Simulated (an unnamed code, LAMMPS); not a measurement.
# Squeezing and shearing amorphous 81SiO2-19TiO2 (mol %) (96 atoms)

Aim: relax amorphous 81SiO2-19TiO2 (mol %) (96 atoms), then change its volume and shape to read moduli from the stress.

Main program and level: unnamed code; Kohn-Sham DFT, PBE, PAW (set soft_2), plane waves.

### Step 1. The starting structure

The cell holds 96 atoms: 26 Si, 6 Ti and 64 O. Cell: a = 11.196 Å, b = 11.196 Å, c = 11.196 Å, α = 90.0°, β = 90.0°, γ = 90.0°. 96 atoms (26 Si, 6 Ti, 64 O) placed at random at 2.42 g/cm³, melted at 5000 K for 10 ps at fixed volume with the Morse and Coulomb pair potential with partial charges (Pedone, Malavasi, Menziani, Cormack and Segre, J. Phys. Chem. B 110, 11780 (2006)). Quenched from 5000 K to 300 K at 50 K/ps and fixed volume, held 5 ps, then minimised at fixed cell.

What the set-up can't give: The quench rate of 50 K/ps is many orders above laboratory rates, so the cell is likely richer in defects and strain than a real sample. The starting topology of bonds comes from the classical model, and needn't be the one that DFT or experiment would give. Only the Γ point is sampled.

### Step 2. Single point at the start

The forces at the start show how far the geometry lies from a minimum of this functional.

Input file input.yaml:

```yaml
crystal:
  lattice:
    - [11.1956, 0.0, 0.0]
    - [0.0, 11.1956, 0.0]
    - [0.0, 0.0, 11.1956]
  atoms:
    - { symbol: Si, position: [0.2935, 0.61605, 0.78708] }
    - { symbol: Si, position: [0.94843, 0.44975, 0.68505] }
    - { symbol: Si, position: [0.65139, 0.85006, 0.24949] }
    - { symbol: Si, position: [0.75384, 0.24105, 0.71031] }
    - { symbol: Si, position: [0.06566, 0.5241, 0.92686] }
    - { symbol: Si, position: [0.42401, 0.77432, 0.61218] }
    - { symbol: Si, position: [0.76933, 0.40412, 0.17869] }
    - { symbol: Si, position: [0.14217, 0.2963, 0.08255] }
    - { symbol: Si, position: [0.53801, 0.5149, 0.55254] }
    - { symbol: Si, position: [0.01048, 0.4011, 0.30132] }
    - { symbol: Si, position: [0.37556, 0.054, 0.7819] }
    - { symbol: Si, position: [0.22086, 0.8869, 0.23524] }
    - { symbol: Si, position: [0.79161, 0.61646, 0.53027] }
    - { symbol: Si, position: [0.93931, 0.61456, 0.15808] }
    - { symbol: Si, position: [0.67789, 0.25441, 0.97659] }
    - { symbol: Si, position: [0.67596, 0.77852, 0.71144] }
    - { symbol: Si, position: [0.12399, 0.75979, 0.45499] }
    - { symbol: Si, position: [0.87338, 0.77124, 0.34305] }
    - { symbol: Si, position: [0.18954, 0.49794, 0.5648] }
    - { symbol: Si, position: [0.52274, 0.15777, 0.57267] }
    - { symbol: Si, position: [0.33719, 0.30168, 0.43052] }
    - { symbol: Si, position: [0.08608, 0.19594, 0.43896] }
    - { symbol: Si, position: [0.50544, 0.4242, 0.28647] }
    - { symbol: Si, position: [0.43406, 0.95486, 0.39564] }
    - { symbol: Si, position: [0.78539, 0.00971, 0.06915] }
    - { symbol: Si, position: [0.01729, 0.07649, 0.19218] }
    - { symbol: Ti, position: [0.5647, 0.52975, 0.83338] }
    - { symbol: Ti, position: [0.86792, 0.97636, 0.80684] }
    - { symbol: Ti, position: [0.40791, 0.19159, 0.03063] }
    - { symbol: Ti, position: [0.12114, 0.99015, 0.63946] }
    - { symbol: Ti, position: [0.55288, 0.62822, 0.10326] }
    - { symbol: Ti, position: [0.41032, 0.8911, 0.02079] }
    - { symbol: O, position: [0.63492, 0.71252, 0.21362] }
    - { symbol: O, position: [0.50038, 0.06718, 0.45911] }
    - { symbol: O, position: [0.31432, 0.96915, 0.31659] }
    - { symbol: O, position: [0.27197, 0.52647, 0.67744] }
    - { symbol: O, position: [0.91485, 0.74405, 0.20717] }
    - { symbol: O, position: [0.89444, 0.5566, 0.60571] }
    - { symbol: O, position: [0.17715, 0.59874, 0.86957] }
    - { symbol: O, position: [0.46974, 0.64396, 0.56144] }
    - { symbol: O, position: [0.8798, 0.05433, 0.16669] }
    - { symbol: O, position: [0.87882, 0.35906, 0.25885] }
    - { symbol: O, position: [0.00872, 0.59586, 0.03701] }
    - { symbol: O, position: [0.0674, 0.17041, 0.0905] }
    - { symbol: O, position: [0.26496, 0.42214, 0.47113] }
    - { symbol: O, position: [0.53178, 0.89449, 0.30874] }
    - { symbol: O, position: [0.41204, 0.31416, 0.3052] }
    - { symbol: O, position: [0.37401, 0.16313, 0.87514] }
    - { symbol: O, position: [0.86867, 0.96112, 0.96442] }
    - { symbol: O, position: [0.76644, 0.3288, 0.05816] }
    - { symbol: O, position: [0.85354, 0.34093, 0.6808] }
    - { symbol: O, position: [0.60391, 0.52922, 0.98781] }
    - { symbol: O, position: [0.22974, 0.20815, 0.4243] }
    - { symbol: O, position: [0.69169, 0.92345, 0.13223] }
    - { symbol: O, position: [0.64246, 0.39693, 0.24548] }
    - { symbol: O, position: [0.25397, 0.03754, 0.7103] }
    - { symbol: O, position: [0.10898, 0.35355, 0.20957] }
    - { symbol: O, position: [0.98537, 0.79167, 0.42408] }
    - { symbol: O, position: [0.65316, 0.21074, 0.60911] }
    - { symbol: O, position: [0.03372, 0.13149, 0.32307] }
    - { symbol: O, position: [0.40199, 0.8621, 0.50346] }
    - { symbol: O, position: [0.39457, 0.94025, 0.86982] }
    - { symbol: O, position: [0.9718, 0.49521, 0.8208] }
    - { symbol: O, position: [0.82336, 0.64574, 0.39659] }
    - { symbol: O, position: [0.54433, 0.81944, 0.67553] }
    - { symbol: O, position: [0.10494, 0.39433, 0.98308] }
    - { symbol: O, position: [0.18987, 0.781, 0.32809] }
    - { symbol: O, position: [0.81933, 0.11942, 0.75125] }
    - { symbol: O, position: [0.00624, 0.94877, 0.73916] }
    - { symbol: O, position: [0.54416, 0.26936, 0.02395] }
    - { symbol: O, position: [0.76432, 0.85977, 0.33927] }
    - { symbol: O, position: [0.67888, 0.534, 0.53487] }
    - { symbol: O, position: [0.71296, 0.11654, 0.0025] }
    - { symbol: O, position: [0.42692, 0.25997, 0.5364] }
    - { symbol: O, position: [0.1476, 0.62724, 0.50852] }
    - { symbol: O, position: [0.32424, 0.73955, 0.71164] }
    - { symbol: O, position: [0.06682, 0.11561, 0.55314] }
    - { symbol: O, position: [0.15315, 0.86462, 0.54701] }
    [... 12 atom lines left out ...]
    - { symbol: O, position: [0.10368, 0.9615, 0.19904] }
    - { symbol: O, position: [0.75027, 0.73953, 0.59304] }
    - { symbol: O, position: [0.43395, 0.04158, 0.07874] }
    - { symbol: O, position: [0.68762, 0.28649, 0.83623] }
    - { symbol: O, position: [0.41233, 0.58116, 0.85452] }
    - { symbol: O, position: [0.03296, 0.33222, 0.42263] }
kpoints:
  mp_grid: { grid: [1, 1, 1] }
hamiltonian:
  xc: pbe
scf:
  occupations: { method: fermi_dirac, width: 0.025 }
output:
  forces: true
```

Run with:

```bash
$ dft run input.yaml --threads 4 --pin off --max-ram 8192MiB --backend cpu --events-out ev --progress --plain --runs-dir out
```

Numbers of over 12 decimals in the logs are rounded to 6 here.

What it wrote:

```text
[...]
Pseudopotentials: kind: paw
Pseudopotential: Si, paw, valence charge 4, recommended cutoff 420 eV (normal), Si.paw
Pseudopotential: Ti, paw, valence charge 12, recommended cutoff 420 eV (normal), Ti.paw
Pseudopotential: O, paw, valence charge 6, recommended cutoff 420 eV (normal), O.paw
[...]
Crystal: 96 atoms, lattice volume = 1403.273 Å³
Basis set: ecut = 420 eV, 27369 PW (Γ), exchange–correlation on 150×150×150 points (8 copies of the dense FFT grid, shifted against one another)
Bands: 376, of which v1, the nominal top of the filled ones, is band 280 counted from 1 (279 counted from 0)
Symmetry: 1 space group operations
Space group: P1 (ITA 1), of the structure as read, at distance tolerance 1.1e-4 Å
k-points: 1
[...]
Initial density: superposition of atomic densities (neutral atoms: chi_scale 0, normalization atom), corrected by the library's trained network
Initial wavefunctions: pseudopotential atomic-orbital guess
[...]
SCF iter   1: F=—  HF=-67944.902759 eV  |F-HF|=—  |Δ(HF+E_count)|=         —  Δρ=2.79e-3  dr2=1.31e-1  ethr=1.77e-3  ⟨swp⟩=5.0  Hψ=1518  notcnv=0  defer=69
preconditioner: auto → Resta (q_TF=auto, 2.341 Å⁻¹)  ε∞=3.3  [insulator: Δε(μ)=3.504 eV  Ē_g=14.647 eV  σ=0.025 eV  W_gap=1.00  n_scr=304 (ndim 8)  ℏωp=22.4 eV  f_vac=0.234  D(μ)=0.00/eV (n_scr^D=0)  ε∞_Penn≈3.3]
SCF iter   2: F=—  HF=-67944.913319 eV  |F-HF|=—  |Δ(HF+E_count)|=   1.06e-2  Δρ=1.62e-3  dr2=3.46e-2  ethr=2.34e-5  ⟨swp⟩=2.0  Hψ=636  notcnv=0  defer=89
SCF iter   3: F=—  HF=-67944.913185 eV  |F-HF|=—  |Δ(HF+E_count)|=   1.34e-4  Δρ=8.44e-4  dr2=1.45e-2  ethr=6.19e-6  ⟨swp⟩=2.0  Hψ=490  notcnv=0  defer=38
automatic band count: iteration 3 solves 325 bands in place of 376: the levels show a gap, and the empty bands left out lie too high to hold charge; the band table lists the bands solved (type scf.n_extra_bands for more)
SCF iter   4: F=—  HF=-67944.912759 eV  |F-HF|=—  |Δ(HF+E_count)|=   4.26e-4  Δρ=4.36e-4  dr2=3.39e-3  ethr=2.59e-6  ⟨swp⟩=2.0  Hψ=553  notcnv=0  defer=38
SCF iter   5: F=—  HF=-67944.912172 eV  |F-HF|=—  |Δ(HF+E_count)|=   5.87e-4  Δρ=1.70e-4  dr2=5.42e-4  ethr=6.06e-7  ⟨swp⟩=2.0  Hψ=564  notcnv=0  defer=38
[...]
SCF iter  10: F=—  HF=-67944.909868 eV  |F-HF|=—  |Δ(HF+E_count)|=   9.79e-8  Δρ=5.70e-6  dr2=5.46e-7  ethr=2.81e-10  ⟨swp⟩=2.0  Hψ=559  notcnv=0  defer=38
SCF iter  11: F=-67944.909868 eV  HF=-67944.909868 eV  |F-HF|=3.35e-8  |Δ(HF+E_count)|=   1.30e-7  Δρ=1.74e-6  dr2=5.47e-8  ethr=1.79e-11  ⟨swp⟩=3.0  Hψ=1164  notcnv=0
SCF 1 converged in 11 iterations: F = -67944.909868 eV  dr2 = 5.47e-8
[...]
SCF converged after 11 iterations
Free energy (F): -67944.909868 eV
Harris-Foulkes:  -67944.909868 eV  (|F-HF|=3.35e-8)
Internal energy: -67944.909868 eV  (E = F + TS)
E sigma→0 (E₀):  -67944.909868 eV
Fermi energy:    3.871192 eV
--- Per-component energies (eV) ---
[...]
Σ components = -67944.909868   (vs F -67944.909868, Δ=0.00e0)
--- Forces (eV/Å), atoms counted from 1 ---
  atom   1  Si    -0.23336803     0.05762377    -2.10079719
  atom   2  Si     0.06587257     0.84625411    -0.04431848
  atom   3  Si     0.85429884    -0.37005871    -0.12140564
  atom   4  Si    -0.38705395    -0.12950457     1.32644065
[...]
atom  96  O     -0.10733665     0.03545927     2.18692606
  max |Σ_I F_I| component: 8.58e-5 eV/Å
```

The job ended after 19 s (4 threads of Arm Neoverse V1, shared host; peak memory 1.8 GiB).

The r.m.s. force at the start is 0.87 eV/Å.

### Step 3. Cell and atoms relaxed

The cell is relaxed with the atoms, since the starting lattice needn't suit this functional.

Input file input.yaml:

```yaml
crystal:
  lattice:
    - [11.1956, 0.0, 0.0]
    - [0.0, 11.1956, 0.0]
    - [0.0, 0.0, 11.1956]
  atoms:
    [... the 96 atom lines of step 2 ...]
kpoints:
  mp_grid: { grid: [1, 1, 1] }
hamiltonian:
  xc: pbe
scf:
  occupations: { method: fermi_dirac, width: 0.025 }
output:
  forces: true
relax:
  f_tol: 0.05
  max_steps: 150
  cell: {}
```

What it wrote:

```text
[...]
Crystal: 96 atoms, lattice volume = 1403.273 Å³
Basis set: ecut = 420 eV, 27369 PW (Γ), exchange–correlation on 150×150×150 points (8 copies of the dense FFT grid, shifted against one another)
Bands: 376, of which v1, the nominal top of the filled ones, is band 280 counted from 1 (279 counted from 0)
Symmetry: 1 space group operations
[...]
k-points: 1
[...]
SCF iter   1: F=—  HF=-67944.902759 eV  |F-HF|=—  |Δ(HF+E_count)|=         —  Δρ=2.79e-3  dr2=1.31e-1  ethr=1.77e-3  ⟨swp⟩=5.0  Hψ=1518  notcnv=0  defer=69
[...]
SCF iter  11: F=-67944.909868 eV  HF=-67944.909868 eV  |F-HF|=3.29e-8  |Δ(HF+E_count)|=   1.28e-7  Δρ=1.73e-6  dr2=5.39e-8  ethr=1.79e-11  ⟨swp⟩=2.0  Hψ=1212  notcnv=0
SCF 1 converged in 11 iterations: F = -67944.909868 eV  dr2 = 5.39e-8
[...]
relax step   1: F+E_penalty+E_count = -67944.90986792 eV  Δ(F+E_penalty+E_count) = +0.000e0 eV  max|allowed force component| = 3.193e0 eV/Å  Δτ_max = 0.0000 Å  P = +7.644 GPa  Ω = 1403.273 Å³  (11 SCF iters, dr2 threshold 1.00e-7 eV, accepted)
[... from here on, the SCF cycles and remarks between the steps are left out ...]
relax step   2: F+E_penalty+E_count = -67947.71754368 eV  Δ(F+E_penalty+E_count) = -2.808e0 eV  max|allowed force component| = 2.164e0 eV/Å  Δτ_max = 0.0962 Å  P = +3.232 GPa  Ω = 1450.232 Å³  energy of the carried Pulay correction = -1.542e-1 eV  (9 SCF iters, dr2 threshold 9.60e-6 eV, accepted)
relax step   3: F+E_penalty+E_count = -67949.98859794 eV  Δ(F+E_penalty+E_count) = -2.271e0 eV  max|allowed force component| = 4.095e-1 eV/Å  Δτ_max = 0.2000 Å  P = +0.520 GPa  Ω = 1466.026 Å³  energy of the carried Pulay correction = -2.049e-1 eV  (9 SCF iters, dr2 threshold 9.60e-6 eV, accepted)
relax step   4: F+E_penalty+E_count = -67950.18542666 eV  Δ(F+E_penalty+E_count) = -1.968e-1 eV  max|allowed force component| = 2.637e-1 eV/Å  Δτ_max = 0.1990 Å  P = -0.017 GPa  Ω = 1467.001 Å³  energy of the carried Pulay correction = -2.080e-1 eV  (9 SCF iters, dr2 threshold 9.60e-6 eV, accepted)
relax step   5: F+E_penalty+E_count = -67950.19482080 eV  Δ(F+E_penalty+E_count) = -9.394e-3 eV  max|allowed force component| = 1.619e-1 eV/Å  Δτ_max = 0.1168 Å  P = +0.024 GPa  Ω = 1470.516 Å³  energy of the carried Pulay correction = -2.192e-1 eV  (8 SCF iters, dr2 threshold 4.35e-6 eV, accepted)
relax step   6: F+E_penalty+E_count = -67950.20489419 eV  Δ(F+E_penalty+E_count) = -1.007e-2 eV  max|allowed force component| = 4.065e-2 eV/Å  Δτ_max = 0.0290 Å  P = -0.019 GPa  Ω = 1470.084 Å³  energy of the carried Pulay correction = -2.179e-1 eV  (8 SCF iters, dr2 threshold 1.64e-6 eV, accepted)
relax step   7: F+E_penalty+E_count = -67950.63443250 eV  Δ(F+E_penalty+E_count) = -4.295e-1 eV  max|allowed force component| = 4.180e-2 eV/Å  Δτ_max = 0.0000 Å  P = +0.445 GPa  Ω = 1470.084 Å³  stress off target by 8.48e-1 GPa  SCF on the basis re-selected at this cell (its energy is not comparable with the rows above)  (11 SCF iters)
relax step   8: F+E_penalty+E_count = -67950.62273387 eV  Δ(F+E_penalty+E_count) = +1.170e-2 eV  max|allowed force component| = 1.154e-1 eV/Å  Δτ_max = 0.1041 Å  P = +0.064 GPa  Ω = 1488.753 Å³  energy of the carried Pulay correction = -6.168e-2 eV  (9 SCF iters, dr2 threshold 1.80e-6 eV, accepted)
relax step   9: F+E_penalty+E_count = -67950.62872894 eV  Δ(F+E_penalty+E_count) = -5.995e-3 eV  max|allowed force component| = 3.051e-2 eV/Å  Δτ_max = 0.0323 Å  P = +0.004 GPa  Ω = 1489.335 Å³  energy of the carried Pulay correction = -6.387e-2 eV  (8 SCF iters, dr2 threshold 8.32e-7 eV, accepted)
relax step  10: F+E_penalty+E_count = -67950.69499726 eV  Δ(F+E_penalty+E_count) = -6.627e-2 eV  max|allowed force component| = 3.041e-2 eV/Å  Δτ_max = 0.0000 Å  P = +0.024 GPa  Ω = 1489.335 Å³  stress off target by 1.22e-1 GPa  SCF on the basis re-selected at this cell (its energy is not comparable with the rows above)  (8 SCF iters)
relax step  11: F+E_penalty+E_count = -67950.69279993 eV  Δ(F+E_penalty+E_count) = +2.197e-3 eV  max|allowed force component| = 2.062e-2 eV/Å  Δτ_max = 0.0168 Å  P = +0.007 GPa  Ω = 1490.620 Å³  energy of the carried Pulay correction = -3.957e-3 eV  (9 SCF iters, dr2 threshold 3.69e-8 eV, accepted)
relax step  12: F+E_penalty+E_count = -67950.69373700 eV  Δ(F+E_penalty+E_count) = -9.371e-4 eV  max|allowed force component| = 2.061e-2 eV/Å  Δτ_max = 0.0000 Å  P = +0.008 GPa  Ω = 1490.620 Å³  stress off target by 1.20e-2 GPa  SCF on the basis re-selected at this cell (its energy is not comparable with the rows above)  (6 SCF iters)
[...]
SCF converged after 6 iterations
Free energy (F): -67950.693737 eV
[...]
Internal energy: -67950.693737 eV  (E = F + TS)
E sigma→0 (E₀):  -67950.693737 eV
Fermi energy:    3.104463 eV
[...]
--- Forces (eV/Å), atoms counted from 1 ---
  atom   1  Si     0.00189206    -0.00035288    -0.00694616
  atom   2  Si     0.00344121     0.00161497    -0.00134103
  atom   3  Si     0.00314667    -0.00695381     0.00070272
  atom   4  Si    -0.00061868     0.00441048    -0.00078363
  atom   5  Si     0.00189859     0.00221940    -0.00149865
  atom   6  Si    -0.00555639    -0.00623696    -0.00183098
  atom   7  Si    -0.00234459    -0.00513980     0.00543470
  atom   8  Si    -0.00076509     0.00198027     0.00098393
  atom   9  Si    -0.00571220    -0.00384954    -0.00172731
  atom  10  Si    -0.00392932    -0.00035243     0.00711128
  atom  11  Si    -0.00292166    -0.00036973    -0.00153961
  atom  12  Si    -0.00101649    -0.00485545     0.00125850
  atom  13  Si     0.00235991    -0.00271200    -0.00221209
  atom  14  Si     0.00611475     0.00379885    -0.00025777
[...]
atom  95  O      0.00519509    -0.00015773    -0.00009033
  atom  96  O     -0.00153987     0.00411975    -0.00180479
  max |Σ_I F_I| component: 2.48e-5 eV/Å
--- Stress (GPa, compression-positive) ---
        0.008663      -0.000976       0.000653
       -0.000976       0.011147       0.002178
        0.000654       0.002178       0.004371
  P = ⅓ Tr σ = 0.0081 GPa (0.081 kbar)
--- Relaxed structure (9 steps of the walk, 9 accepted, 3 SCFs on fresh bases) ---
  F+E_penalty+E_count = -67950.69373700 eV   max|allowed force component| = 2.061e-2 eV/Å   (the final SCF, on the basis selected at the relaxed cell)
  cell:  # Å, volume = 1490.6203 Å³
    - [11.402944, -0.133583, 0.114930]
    - [-0.133583, 11.646047, 0.442159]
    - [0.114930, 0.442159, 11.244174]
  atoms:
    - { symbol: Si, position: [0.281056, 0.614643, 0.775561] }
    - { symbol: Si, position: [0.942492, 0.450434, 0.684935] }
    - { symbol: Si, position: [0.675117, 0.855525, 0.250243] }
    - { symbol: Si, position: [0.748720, 0.243708, 0.702232] }
[...]
- { symbol: O, position: [0.020453, 0.319531, 0.418219] }
```

Elapsed: 3.5 min, on 4 threads; peak memory 1.9 GiB.

The relaxation converged after 9 steps, with a largest force component of 0.021 eV/Å.

[end of part 1 of 3]

[Logs are printed without paths, hosts, clocks, repeated set-up lines and the standing remarks that a program may print on its own settings, such as how far it seeks lower states.]

[Hosts, paths, dates, database ids (printed as entryN), source tags and the programs' standing remarks are cut or masked in the printed files.]
